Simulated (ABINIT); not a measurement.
A series of runs on WSe2 (P6_3/mmc).

The database entry behind the starting cell differs from later determinations by our own check (a about 0.2 % long), so it need not match the best structure at ambient conditions.

It takes space group P6_3/mmc (No. 194, hexagonal). Conventional cell: a = 3.290 Å, b = 3.290 Å, c = 12.970 Å, α = 90.00°, β = 90.00°, γ = 120.00°. W has 6 Se at 2.53 Å nearest. Nearest to Se lie 3 W at 2.53 Å. Farther neighbours and most contacts between anions are not listed.

```cif
data_structure
_symmetry_space_group_name_H-M 'P 1'
_symmetry_Int_Tables_number 1
_cell_length_a 3.2900
_cell_length_b 3.2900
_cell_length_c 12.9700
_cell_angle_alpha 90.000
_cell_angle_beta 90.000
_cell_angle_gamma 120.000
_cell_volume 121.58
loop_
_atom_site_label
_atom_site_type_symbol
_atom_site_fract_x
_atom_site_fract_y
_atom_site_fract_z
_atom_site_occupancy
W1 W 0.33333 0.66667 0.25000 1
W2 W 0.66667 0.33333 0.75000 1
Se3 Se 0.33333 0.66667 0.62100 1
Se4 Se 0.66667 0.33333 0.12100 1
Se5 Se 0.33333 0.66667 0.87900 1
Se6 Se 0.66667 0.33333 0.37900 1
```

The cell and positions come from the Crystallography Open Database and are kept as given unless a step says otherwise. Spin-orbit coupling is left out unless a run names it.

Binding of the lowest exciton below the direct gap on several meshes. The term is the screened Coulomb energy of one cell of the mesh. Program: ABINIT 10.8.3.

```
    run  mesh cell's Coulomb term (eV)  binding (eV)
12×12×4                        0.05291         0.052
  6×6×2                         0.1058         0.097
  3×3×1                         0.2116         0.209
```

Q: Fit the values against the mesh cell's Coulomb term by a straight line and predict the withheld run, 9×9×2 (mesh cell's Coulomb term = 0.08075). How good is the prediction?

Least squares: the means are x = 0.1235 and y = 0.119 eV; Σ(x − x̄)(y − ȳ) = 0.01304 and Σ(x − x̄)² = 0.01306, so the slope is 0.9983.

binding: -0.004 +0.9983 x eV, with an r.m.s. residual of 0.004 eV. It predicts 0.076 eV; the run gave 0.080 eV, a miss of +0.004 eV, 3 % of the range of the series. The prediction is good.

The binding follows the mesh's own term while the mesh is too coarse to resolve the exciton, and levels off only beyond that, so no converged binding can be read from this line.

Limits: not at the basis limit; no spin-orbit coupling; coarse k mesh.

Wall times in the study that this comes from, which may hold more runs than are used here (ABINIT, PBE, WSe2, 6 atoms, cutoff 58 Ha), on shared hosts:

| run | k-mesh | bands | empty bands | screening cutoff | hardware | wall time |
| --- | --- | --- | --- | --- | --- | --- |
| SCF | 6×6×2 | – | – | – | 4 MPI ranks of Arm Neoverse V2 | 4.4 min |
| states at fixed density | 3×3×1 | 226 | – | – | 3 MPI ranks of Arm Neoverse V2 | 3.4 min |
| BSE | 3×3×1 | 64 | 2 | 3 Ha | 4 MPI ranks of Arm Neoverse V2 | 6.3 s |
| states at fixed density | 6×6×2 | 76 | – | – | 4 MPI ranks of Arm Neoverse V2 | 2.6 min |
| BSE | 6×6×2 | 64 | 2 | 3 Ha | 4 MPI ranks of Arm Neoverse V2 | 20 s |
| states at fixed density | 9×9×2 | 76 | – | – | 4 MPI ranks of Arm Neoverse V2 | 4 min |
| BSE | 9×9×2 | 64 | 2 | 3 Ha | 4 MPI ranks of Arm Neoverse V2 | 45 s |
| states at fixed density | 12×12×4 | 76 | – | – | 4 MPI ranks of Arm Neoverse V2 | 9.4 min |
| BSE | 12×12×4 | 64 | 2 | 3 Ha | 4 MPI ranks of Arm Neoverse V2 | 5.2 min |

Each time is that of one step. Some steps read the files of earlier runs, which need not all be listed here.

[Paths, hosts, dates, memory and timing lines, banners, echoed tables and standing remarks are left out of the program output.]

[Logs are printed without paths, hosts, clocks, repeated set-up lines and the standing remarks that a program may print on its own settings, such as how far it seeks lower states.]

[Runs of the session that timed out or met a known fault of the program may be left out.]

[Hosts, paths, dates, database ids (printed as entryN), source tags and the programs' standing remarks are cut or masked in the printed files.]

[G0W0 gaps are taken among the corrected bands and points alone; a level outside them can change the order at an edge.]

[Where the unnamed code stands beside ABINIT at settings called matched, ABINIT's density can come from a denser mesh and the files from another edition; pairs whose starting gaps differed by over 0.03 eV were left out, so agreement reads better than it is.]
